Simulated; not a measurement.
# The energy per atom of Ga2I3 (P2_1/c)

Aim: the relaxed structure and energy per atom of Ga2I3 (P2_1/c), a reference for formation energies.

Main program and level: unnamed code; plane-wave PAW DFT, r2SCAN; relaxation of a reference phase for chemical potentials; PAW set soft_1.

## (1) The structure

The structure is monoclinic, space group P2_1/c (No. 14). Conventional cell: a = 7.763 Å, b = 8.594 Å, c = 13.964 Å, α = 90.00°, β = 121.94°, γ = 90.00°. Nearest to Ga lie 1 Ga at 2.40 Å and 3 I at 2.60 to 2.64 Å. Ga has 3 I at 3.21 to 3.33 Å nearest. Nearest to I lie 2 Ga at 2.61 to 3.25 Å. Nearest to I lie 2 Ga at 2.64 to 3.21 Å. Nearest to I lie 2 Ga at 2.60 to 3.33 Å. Farther neighbours and most contacts between anions are not listed.

## (2) Reference phase

Cell and atoms are relaxed together, until forces and stress fall under their thresholds.

The input, r2scan/input.yaml:

```yaml
crystal:
  lattice:
    - [7.7629275, 0.0, 0.0]
    - [0.0, 8.5939961, 0.0]
    - [-7.3875843, 0.0, 11.849352]
  atoms:
    - { symbol: Ga, position: [0.12321331, 0.40470314, 0.55979397] }
    - { symbol: Ga, position: [0.72834805, 0.11103715, 0.19470976] }
    - { symbol: Ga, position: [0.27165195, 0.61103715, 0.30529024] }
    - { symbol: Ga, position: [0.12321331, 0.09529686, 0.05979397] }
    - { symbol: Ga, position: [0.87678669, 0.90470314, 0.94020603] }
    - { symbol: Ga, position: [0.27165195, 0.88896285, 0.80529024] }
    - { symbol: Ga, position: [0.72834805, 0.38896285, 0.69470976] }
    - { symbol: Ga, position: [0.87678669, 0.59529686, 0.44020603] }
    - { symbol: I, position: [0.4028527, 0.9799273, 0.2542836] }
    - { symbol: I, position: [0.5971473, 0.4799273, 0.2457164] }
    - { symbol: I, position: [0.6838772, 0.70484019, 0.53516269] }
    - { symbol: I, position: [0.6838772, 0.79515981, 0.03516269] }
    - { symbol: I, position: [0.4028527, 0.5200727, 0.7542836] }
    - { symbol: I, position: [0.95192357, 0.33028571, 0.09470931] }
    - { symbol: I, position: [0.5971473, 0.0200727, 0.7457164] }
    - { symbol: I, position: [0.04807643, 0.83028571, 0.40529069] }
    - { symbol: I, position: [0.95192357, 0.16971429, 0.59470931] }
    - { symbol: I, position: [0.3161228, 0.29515981, 0.46483731] }
    - { symbol: I, position: [0.3161228, 0.20484019, 0.96483731] }
    - { symbol: I, position: [0.04807643, 0.66971429, 0.90529069] }
basis:
  ecutwfc: 500
  xc_grid: 2
hamiltonian:
  xc: r2scan
  pseudopotentials: { kind: paw, paw: { folder: soft_1 } }
kpoints:
  mp_grid: { grid: [4, 3, 3] }
scf:
  occupations: { method: fermi_dirac, width: 0.01 }
  max_iter: 150
output:
  forces: true
  stress: true
relax:
  f_tol: 0.01
  max_steps: 60
  cell: {}
checkpoint:
  write: "../r2scan.run"
  compress: false
  write_wavefunctions: false
  write_every: 100000
```

Launch:

```bash
> dft run input.yaml --threads 4 --pin off --max-ram 6594MiB --backend cpu --events-out ev --progress --plain --runs-dir out
```

Numbers of over 12 decimals in the logs are rounded to 6 here.

The program printed:

```text
[... repeated set-up lines and file paths are left out, and long positions are rounded to six places ...]
Engine: dft, aarch64-unknown-linux-gnu
Pseudopotentials: kind: paw
Pseudopotential: Ga, paw, valence charge 13, recommended cutoff 500 eV (meta_gga), soft_1/Ga.paw
Pseudopotential: I, paw, valence charge 17, recommended cutoff 500 eV (meta_gga), soft_1/I.paw
Functional definition: r2SCAN
  parameter k0 = 0.174
  parameter k1 = 0.065
  parameter a1 = 4.9479
  exchange = r2scan_x(k0 = k0, k1 = k1, a1 = a1)
  correlation = r2scan_c
Crystal: 20 atoms, lattice volume = 790.524 Å³
Basis set: ecut = 500 eV, 20101 PW (Γ), exchange–correlation on 120×128×216 points (8 copies of the dense FFT grid, shifted against one another)
Bands: 185, of which v1, the nominal top of the filled ones, is band 154 counted from 1 (153 counted from 0)
Symmetry: 4 space group operations
Space group: P21/c (ITA 14), of the structure as read, at distance tolerance 9.2e-5 Å
k-points: 14 of 36
Non-local potential: Ga, projectors of the file, l = 0: 2, l = 1: 2, l = 2: 3, l = 3: 1
Non-local potential: I, projectors of the file, l = 0: 2, l = 1: 2, l = 2: 2, l = 3: 1
PAW form: soft (Blöchl's): semilocal exchange-correlation on the pseudo side does not see the compensation charge
PAW frozen core: Ga, regenerated for the run's functional (the file was generated under x = pbe(κ = 0.804, μ = 0.219515), c = pbe(β = 0.066725))
PAW frozen core: I, regenerated for the run's functional (the file was generated under x = pbe(κ = 0.804, μ = 0.219515), c = pbe(β = 0.066725))
PAW one-centre angular grid: Ga, 590 points (default); XC on 160 Gauss nodes
PAW one-centre angular grid: I, 590 points (default); XC on 160 Gauss nodes
Initial density: superposition of atomic densities (chi_scale 0.1, normalization cell, long waves kept (reshape's long-wave potential 0.18 eV rms))
Initial wavefunctions: pseudopotential atomic-orbital guess
Functional: x = r2scan, c = r2scan; τ floored in thin density (d = 2e-4 eV/Å³)
SCF iter   1: F=—  HF=-120680.088475 eV  |F-HF|=—  |Δ(HF+E_count)|=         —  Δρ=5.05e-2  dr2=4.01e1  dr2_τ=8.26e-2  ethr=3.10e-3  ⟨swp⟩=6.8  Hψ=10835  notcnv=0  defer=80
preconditioner: auto → Resta (q_TF=auto, 2.332 Å⁻¹)  ε∞=3.4  [insulator: Δε(μ)=2.047 eV  Ē_g=8.935 eV  σ=0.010 eV  W_gap=1.00  n_scr=166 (ndim 8)  ℏωp=13.7 eV  f_vac=0.118  D(μ)=0.00/eV (n_scr^D=0)  ε∞_Penn≈3.4]
SCF iter   2: F=—  HF=-120669.683097 eV  |F-HF|=—  |Δ(HF+E_count)|=    1.04e1  Δρ=1.53e-2  dr2=2.33e0  dr2_τ=3.59e-2  ethr=3.10e-3  ⟨swp⟩=3.6  Hψ=4498  notcnv=0  defer=339
SCF iter   3: F=—  HF=-120668.896466 eV  |F-HF|=—  |Δ(HF+E_count)|=   7.87e-1  Δρ=7.96e-3  dr2=4.41e-1  dr2_τ=2.52e-3  ethr=7.56e-4  ⟨swp⟩=3.0  Hψ=4385  notcnv=0  defer=257
automatic band count: iteration 3 solves 179 bands in place of 185: the levels show a gap, and the empty bands left out lie too high to hold charge; the band table lists the bands solved (type scf.n_extra_bands for more)
SCF iter   4: F=—  HF=-120668.871194 eV  |F-HF|=—  |Δ(HF+E_count)|=   2.53e-2  Δρ=2.56e-3  dr2=5.34e-2  dr2_τ=8.46e-4  ethr=1.43e-4  ⟨swp⟩=3.4  Hψ=3754  notcnv=0  defer=257
SCF iter   5: F=—  HF=-120668.911865 eV  |F-HF|=—  |Δ(HF+E_count)|=   4.07e-2  Δρ=1.07e-3  dr2=9.15e-3  dr2_τ=8.44e-5  ethr=1.73e-5  ⟨swp⟩=4.2  Hψ=3794  notcnv=0  defer=257
SCF iter   6: F=—  HF=-120668.915740 eV  |F-HF|=—  |Δ(HF+E_count)|=   3.87e-3  Δρ=3.06e-4  dr2=5.59e-4  dr2_τ=1.21e-5  ethr=2.97e-6  ⟨swp⟩=2.2  Hψ=3663  notcnv=0  defer=257
SCF iter   7: F=—  HF=-120668.915287 eV  |F-HF|=—  |Δ(HF+E_count)|=   4.53e-4  Δρ=1.13e-4  dr2=1.23e-4  dr2_τ=1.65e-6  ethr=1.81e-7  ⟨swp⟩=2.0  Hψ=3658  notcnv=0  defer=257
SCF iter   8: F=—  HF=-120668.915408 eV  |F-HF|=—  |Δ(HF+E_count)|=   1.21e-4  Δρ=3.53e-5  dr2=1.18e-5  dr2_τ=2.77e-7  ethr=4.01e-8  ⟨swp⟩=2.0  Hψ=3565  notcnv=0  defer=257
SCF iter   9: F=—  HF=-120668.915460 eV  |F-HF|=—  |Δ(HF+E_count)|=   5.18e-5  Δρ=1.01e-5  dr2=1.31e-6  dr2_τ=9.85e-9  ethr=3.82e-9  ⟨swp⟩=2.3  Hψ=3810  notcnv=0  defer=257
SCF iter  10: F=-120668.915461 eV  HF=-120668.915461 eV  |F-HF|=3.69e-8  |Δ(HF+E_count)|=   1.05e-6  Δρ=2.08e-6  dr2=4.96e-8  dr2_τ=6.72e-10  ethr=3.25e-11  ⟨swp⟩=3.4  Hψ=9047  notcnv=0
SCF 1 converged in 10 iterations: F = -120668.915461 eV  dr2 = 4.96e-8
  greatest PAW one-centre occupation: 0.999 electrons in one spin orbital (limit 2), on the I atom at site 17 (counted from 0), in its partial waves of l = 2
relax step   1: F+E_penalty+E_count = -120668.91546111 eV  Δ(F+E_penalty+E_count) = +0.000e0 eV  max|allowed force component| = 2.754e-2 eV/Å  Δτ_max = 0.0000 Å  P = +0.026 GPa  Ω = 790.524 Å³  (10 SCF iters, dr2 threshold 1.00e-7 eV, accepted)
[... the SCF cycles and remarks between the steps are left out from here to the last step ...]
relax step   2: F+E_penalty+E_count = -120668.91760537 eV  Δ(F+E_penalty+E_count) = -2.144e-3 eV  max|allowed force component| = 1.071e-2 eV/Å  Δτ_max = 0.0164 Å  P = +0.006 GPa  Ω = 790.902 Å³  energy of the carried Pulay correction = -5.288e-5 eV  (7 SCF iters, dr2 threshold 4.74e-8 eV, accepted)
relax step   3: F+E_penalty+E_count = -120668.91843920 eV  Δ(F+E_penalty+E_count) = -8.338e-4 eV  max|allowed force component| = 8.382e-3 eV/Å  Δτ_max = 0.0126 Å  P = -0.005 GPa  Ω = 790.452 Å³  energy of the carried Pulay correction = +1.009e-5 eV  (8 SCF iters, dr2 threshold 7.16e-9 eV, accepted)
relax step   4: F+E_penalty+E_count = -120668.91917723 eV  Δ(F+E_penalty+E_count) = -7.380e-4 eV  max|allowed force component| = 1.159e-2 eV/Å  Δτ_max = 0.0135 Å  P = -0.007 GPa  Ω = 789.819 Å³  energy of the carried Pulay correction = +9.888e-5 eV  (9 SCF iters, accepted)
relax step   5: F+E_penalty+E_count = -120668.92004020 eV  Δ(F+E_penalty+E_count) = -8.630e-4 eV  max|allowed force component| = 1.407e-2 eV/Å  Δτ_max = 0.0233 Å  P = -0.004 GPa  Ω = 790.259 Å³  energy of the carried Pulay correction = +3.719e-5 eV  (8 SCF iters, dr2 threshold 8.39e-9 eV, accepted)
relax step   6: F+E_penalty+E_count = -120668.92202991 eV  Δ(F+E_penalty+E_count) = -1.990e-3 eV  max|allowed force component| = 1.380e-2 eV/Å  Δτ_max = 0.0992 Å  P = -0.011 GPa  Ω = 789.955 Å³  energy of the carried Pulay correction = +7.973e-5 eV  (9 SCF iters, dr2 threshold 1.24e-8 eV, accepted)
relax step   7: F+E_penalty+E_count = -120668.92272407 eV  Δ(F+E_penalty+E_count) = -6.942e-4 eV  max|allowed force component| = 2.958e-2 eV/Å  Δτ_max = 0.0425 Å  P = +0.040 GPa  Ω = 789.604 Å³  energy of the carried Pulay correction = +1.290e-4 eV  (8 SCF iters, dr2 threshold 1.19e-8 eV, accepted)
relax step   8: F+E_penalty+E_count = -120668.92359065 eV  Δ(F+E_penalty+E_count) = -8.666e-4 eV  max|allowed force component| = 1.319e-2 eV/Å  Δτ_max = 0.0106 Å  P = -0.007 GPa  Ω = 789.755 Å³  energy of the carried Pulay correction = +1.078e-4 eV  (7 SCF iters, dr2 threshold 5.47e-8 eV, accepted)
relax step   9: F+E_penalty+E_count = -120668.92422711 eV  Δ(F+E_penalty+E_count) = -6.365e-4 eV  max|allowed force component| = 4.470e-3 eV/Å  Δτ_max = 0.0190 Å  P = +0.002 GPa  Ω = 789.557 Å³  energy of the carried Pulay correction = +1.356e-4 eV  (8 SCF iters, dr2 threshold 1.09e-8 eV, accepted)
relax step  10: F+E_penalty+E_count = -120668.92433925 eV  Δ(F+E_penalty+E_count) = -1.121e-4 eV  max|allowed force component| = 4.362e-3 eV/Å  Δτ_max = 0.0331 Å  P = +0.005 GPa  Ω = 789.469 Å³  energy of the carried Pulay correction = +1.480e-4 eV  (10 SCF iters, accepted)
Initial wavefunctions: pseudopotential atomic-orbital guess (no wavefunctions were taken with the density)
iter 1 solved again at ethr=3.03e-7 eV; its pass at ethr=3.10e-3 eV (dr2=9.33e-4 eV) is discarded
SCF iter   1: F=—  HF=-120668.920918 eV  |F-HF|=—  |Δ(HF+E_count)|=         —  Δρ=1.53e-4  dr2=3.48e-6  dr2_τ=5.85e-7  ethr=3.03e-7  ⟨swp⟩=7.2  Hψ=17573  notcnv=0
SCF iter   2: F=—  HF=-120668.924049 eV  |F-HF|=—  |Δ(HF+E_count)|=   3.13e-3  Δρ=7.69e-5  dr2=8.80e-7  dr2_τ=1.38e-5  ethr=1.13e-9  ⟨swp⟩=3.0  Hψ=5586  notcnv=0
SCF iter   3: F=—  HF=-120668.924257 eV  |F-HF|=—  |Δ(HF+E_count)|=   2.09e-4  Δρ=6.69e-6  dr2=6.14e-8  dr2_τ=7.91e-8  ethr=2.86e-10  ⟨swp⟩=2.0  Hψ=3906  notcnv=0
SCF iter   4: F=—  HF=-120668.924258 eV  |F-HF|=—  |Δ(HF+E_count)|=   1.03e-6  Δρ=1.20e-6  dr2=4.73e-9  dr2_τ=2.41e-9  ethr=1.99e-11  ⟨swp⟩=2.0  Hψ=3906  notcnv=0
SCF iter   5: F=—  HF=-120668.924258 eV  |F-HF|=—  |Δ(HF+E_count)|=   5.39e-8  Δρ=3.90e-7  dr2=1.00e-9  dr2_τ=5.43e-11  ethr=1.54e-12  ⟨swp⟩=2.0  Hψ=4499  notcnv=0
SCF iter   6: F=-120668.924258 eV  HF=-120668.924258 eV  |F-HF|=1.75e-10  |Δ(HF+E_count)|=   1.03e-9  Δρ=8.18e-8  dr2=8.33e-11  dr2_τ=1.44e-12  ethr=1.00e-12  ⟨swp⟩=3.0  Hψ=9464  notcnv=0
SCF 11 converged in 6 iterations: F = -120668.924258 eV  dr2 = 8.33e-11
relax step  11: F+E_penalty+E_count = -120668.92425850 eV  Δ(F+E_penalty+E_count) = +8.075e-5 eV  max|allowed force component| = 4.370e-3 eV/Å  Δτ_max = 0.0000 Å  P = +0.005 GPa  Ω = 789.469 Å³  stress off target by 9.16e-3 GPa  SCF on the basis re-selected at this cell (its energy is not comparable with the rows above)  (6 SCF iters)
basis re-selected at this cell: Δ(F+E_penalty+E_count) = +8.075e-5 eV, ΔP = -0.000 GPa vs the last step (what re-selecting the basis moved, of the pressure what is left beyond the Pulay correction that the steps carried, after the strain that the cell walked [...]
SCF converged after 6 iterations
Free energy (F): -120668.924258 eV
Harris-Foulkes:  -120668.924258 eV  (|F-HF|=1.75e-10)
Internal energy: -120668.924258 eV  (E = F + TS)
E sigma→0 (E₀):  -120668.924258 eV
Fermi energy:    5.073794 eV
--- Per-component energies (eV) ---
  E_band       = -5893.984894
  E_kinetic    = 2773.342941
  E_local      = -42852.243616  (includes V_loc(G=0)·N_el)
  E_nonlocal   = 602.569456
  E_hartree    = 21342.042531
  E_xc         = -1669.077962
  E_vxc        = -1880.235508  (∫ρ·V_xc dr)
  E_paw        = -73642.244864  (= ΣΔE_a)
  E_vpaw       = -7329.255694  (= ΣTr[D̂ρ^β])
  E_aug_tail   = -0.007975  (compensation charges beyond the density's cutoff)
  E_vtau       = 107.760251  (kinetic-family band-sum trace: ∫τ·v_τ [+ j·A + Jᵃ·Aᵃ] dr)
  E_ewald      = -27218.957334
  E_core_change = -4.347437  (= ΣΔE_core)
  E_smearing   = -0.000000  (= −TS)
  E_closure    = -0.000000  (closes the sum)
  Σ components = -120668.924258   (vs F -120668.924258, Δ=0.00e0)
--- Forces (eV/Å), atoms counted from 1 ---
  atom   1  Ga    -0.00326267    -0.00354878     0.00263191
  atom   2  Ga     0.00060104    -0.00130894     0.00270978
  atom   3  Ga    -0.00060104    -0.00130894    -0.00270978
  atom   4  Ga    -0.00326267     0.00354878     0.00263191
  atom   5  Ga     0.00326267    -0.00354878    -0.00263191
  atom   6  Ga    -0.00060104     0.00130894    -0.00270978
  atom   7  Ga     0.00060104     0.00130894     0.00270978
  atom   8  Ga     0.00326267     0.00354878    -0.00263191
  atom   9  I     -0.00009142     0.00135619     0.00003685
  atom  10  I      0.00009142     0.00135619    -0.00003685
  atom  11  I      0.00159218     0.00130781    -0.00049506
  atom  12  I      0.00159218    -0.00130781    -0.00049506
  atom  13  I     -0.00009142    -0.00135619     0.00003685
  atom  14  I      0.00437049    -0.00283778    -0.00059637
  atom  15  I      0.00009142    -0.00135619    -0.00003685
  atom  16  I     -0.00437049    -0.00283778     0.00059637
  atom  17  I      0.00437049     0.00283778    -0.00059637
  atom  18  I     -0.00159218    -0.00130781     0.00049506
  atom  19  I     -0.00159218     0.00130781     0.00049506
  atom  20  I     -0.00437049     0.00283778     0.00059637
  max |Σ_I F_I| component: 8.67e-19 eV/Å
--- Stress (GPa, compression-positive) ---
       -0.002585       0.000000       0.001819
        0.000000       0.007622       0.000000
        0.001819       0.000000       0.008879
  P = ⅓ Tr σ = 0.0046 GPa (0.046 kbar)
--- Relaxed structure (10 steps of the walk, 10 accepted, 1 SCFs on fresh bases) ---
  F+E_penalty+E_count = -120668.92425850 eV   max|allowed force component| = 4.370e-3 eV/Å   (the final SCF, on the basis selected at the relaxed cell)
  cell:  # Å, volume = 789.4687 Å³
    - [7.768365, 0.0, -0.033159]
    - [0.0, 8.671430, 0.0]
    - [-7.443372, 0.0, 11.751419]
  atoms:
    - { symbol: Ga, position: [0.121864, 0.403977, 0.560436] }
    - { symbol: Ga, position: [0.732474, 0.139943, 0.196821] }
    - { symbol: Ga, position: [0.267526, 0.639943, 0.303179] }
    - { symbol: Ga, position: [0.121864, 0.096023, 0.060436] }
    - { symbol: Ga, position: [0.878136, 0.903977, 0.939564] }
    - { symbol: Ga, position: [0.267526, 0.860057, 0.803179] }
    - { symbol: Ga, position: [0.732474, 0.360057, 0.696821] }
    - { symbol: Ga, position: [0.878136, 0.596023, 0.439564] }
    - { symbol: I, position: [0.402096, 0.987568, 0.260069] }
    - { symbol: I, position: [0.597904, 0.487568, 0.239931] }
    - { symbol: I, position: [0.685547, 0.701105, 0.534740] }
    - { symbol: I, position: [0.685547, 0.798895, 0.034740] }
    - { symbol: I, position: [0.402096, 0.512432, 0.760069] }
    - { symbol: I, position: [0.944140, 0.331117, 0.088857] }
    - { symbol: I, position: [0.597904, 0.012432, 0.739931] }
    - { symbol: I, position: [0.055860, 0.831117, 0.411143] }
    - { symbol: I, position: [0.944140, 0.168883, 0.588857] }
    - { symbol: I, position: [0.314453, 0.298895, 0.465260] }
    - { symbol: I, position: [0.314453, 0.201105, 0.965260] }
    - { symbol: I, position: [0.055860, 0.668883, 0.911143] }
```

Elapsed: 11 min, on 4 threads of Arm Neoverse V2, shared host; peak memory 4.6 GiB; 44 min of CPU time.

Relaxation path:

| step | energy less that of the first step (eV) | largest force component (eV/Å) | pressure (GPa) | volume (Å³) |
| --- | --- | --- | --- | --- |
| 1 | 0.0000 | 0.0275 | 0.03 | 790.52 |
| 2 | -0.0021 | 0.0107 | 0.01 | 790.90 |
| 3 | -0.0030 | 0.0084 | -0.01 | 790.45 |
| 4 | -0.0037 | 0.0116 | -0.01 | 789.82 |
| 5 | -0.0046 | 0.0141 | 0.00 | 790.26 |
| 6 | -0.0066 | 0.0138 | -0.01 | 789.96 |
| 7 | -0.0073 | 0.0296 | 0.04 | 789.60 |
| 8 | -0.0081 | 0.0132 | -0.01 | 789.75 |
| 9 | -0.0088 | 0.0045 | 0.00 | 789.56 |
| 10 | -0.0089 | 0.0044 | 0.00 | 789.47 |
| 11* | -0.0088 | 0.0044 | 0.00 | 789.47 |

Relaxation steps marked * repeat the geometry before them on a plane-wave basis chosen anew for their cell, so energy and pressure can jump there.

Forces are held to the 4 operations that the run works with; a distortion that breaks them can't arise in this run.

| cell as run | before | after | change |
| --- | --- | --- | --- |
| a (Å) | 7.763 | 7.768 | +0.1 % |
| b (Å) | 8.594 | 8.671 | +0.9 % |
| c (Å) | 13.964 | 13.910 | -0.4 % |
| β (°) | 121.94 | 122.59 | +0.5 % |
| volume (Å³/atom) | 39.53 | 39.47 | -0.1 % |

The atoms that moved most (Å, as changes of fractional coordinates times the final cell):

| atom | dx | dy | dz | length |
| --- | --- | --- | --- | --- |
| Ga7 | 0.016 | -0.251 | 0.025 | 0.252 |
| Ga2 | 0.016 | 0.251 | 0.025 | 0.252 |
| Ga6 | -0.016 | -0.251 | -0.025 | 0.252 |
| Ga3 | -0.016 | 0.251 | -0.025 | 0.252 |
| I15 | 0.049 | -0.066 | -0.068 | 0.107 |
| I13 | -0.049 | -0.066 | 0.068 | 0.107 |
| I9 | -0.049 | 0.066 | 0.068 | 0.107 |
| I10 | 0.049 | 0.066 | -0.068 | 0.107 |

Final coordinates:

```xyz
20
Lattice="7.7684 0.0000 -0.0332 0.0000 8.6714 0.0000 -7.4434 0.0000 11.7514" Properties=species:S:1:pos:R:3 pbc="T T T"
Ga   -3.2249    3.5031    6.5819
Ga    4.2251    1.2135    2.2886
Ga   -0.1784    5.5492    3.5539
Ga    0.4968    0.8327    0.7062
Ga   -0.1718    7.8388   11.0121
Ga   -3.9001    7.4579    9.4296
Ga    0.5034    3.1222    8.1644
Ga    3.5498    5.1684    5.1364
I     1.1878    8.5636    3.0429
I     2.8588    4.2279    2.7997
I     1.3453    6.0796    6.2612
I     5.0670    6.9276    0.3855
I    -2.5339    4.4435    8.9186
I     6.6730    2.8713    1.0129
I    -0.8628    0.1078    8.6754
I    -2.6263    7.2070    4.8297
I     2.9513    1.4645    6.8886
I    -1.0203    2.5918    5.4570
I    -4.7420    1.7439   11.3327
I    -6.3480    5.8002   10.7054
```

This step gave:

```
energy per atom on the program's zero : -6033.4462 eV
```

The relaxation ends with a largest force component of 0.0044 eV/Å and a pressure of 0.00 GPa.

## (3) Summary of results

```json
{"formation energy from Ga (alpha-Ga (Cmce)) and I (solid I2 (Cmce))": "-0.468 eV/atom", "volume per atom, start and end": "39.53 and 39.47 Å³", "cell vectors at the end, lengths": "7.768, 8.671, 13.910 Å"}
```

**Reading.** The cell shrank by 0.1 % in volume. First to last step the energy falls by 0.009 eV, across changes of basis; the largest move, 0.25 Å, is that of Ga7 and 3 other atoms alike. The energy per atom is on the program's own zero and has a meaning only in differences between runs alike.

[Logs are printed without paths, hosts, clocks, repeated set-up lines and the standing remarks that a program may print on its own settings, such as how far it seeks lower states.]

[Elemental Th, Pa, Ac and Ra were run at their measured lattice, without relaxation.]

[Hosts, paths, dates, database ids (printed as entryN), source tags and the programs' standing remarks are cut or masked in the printed files.]
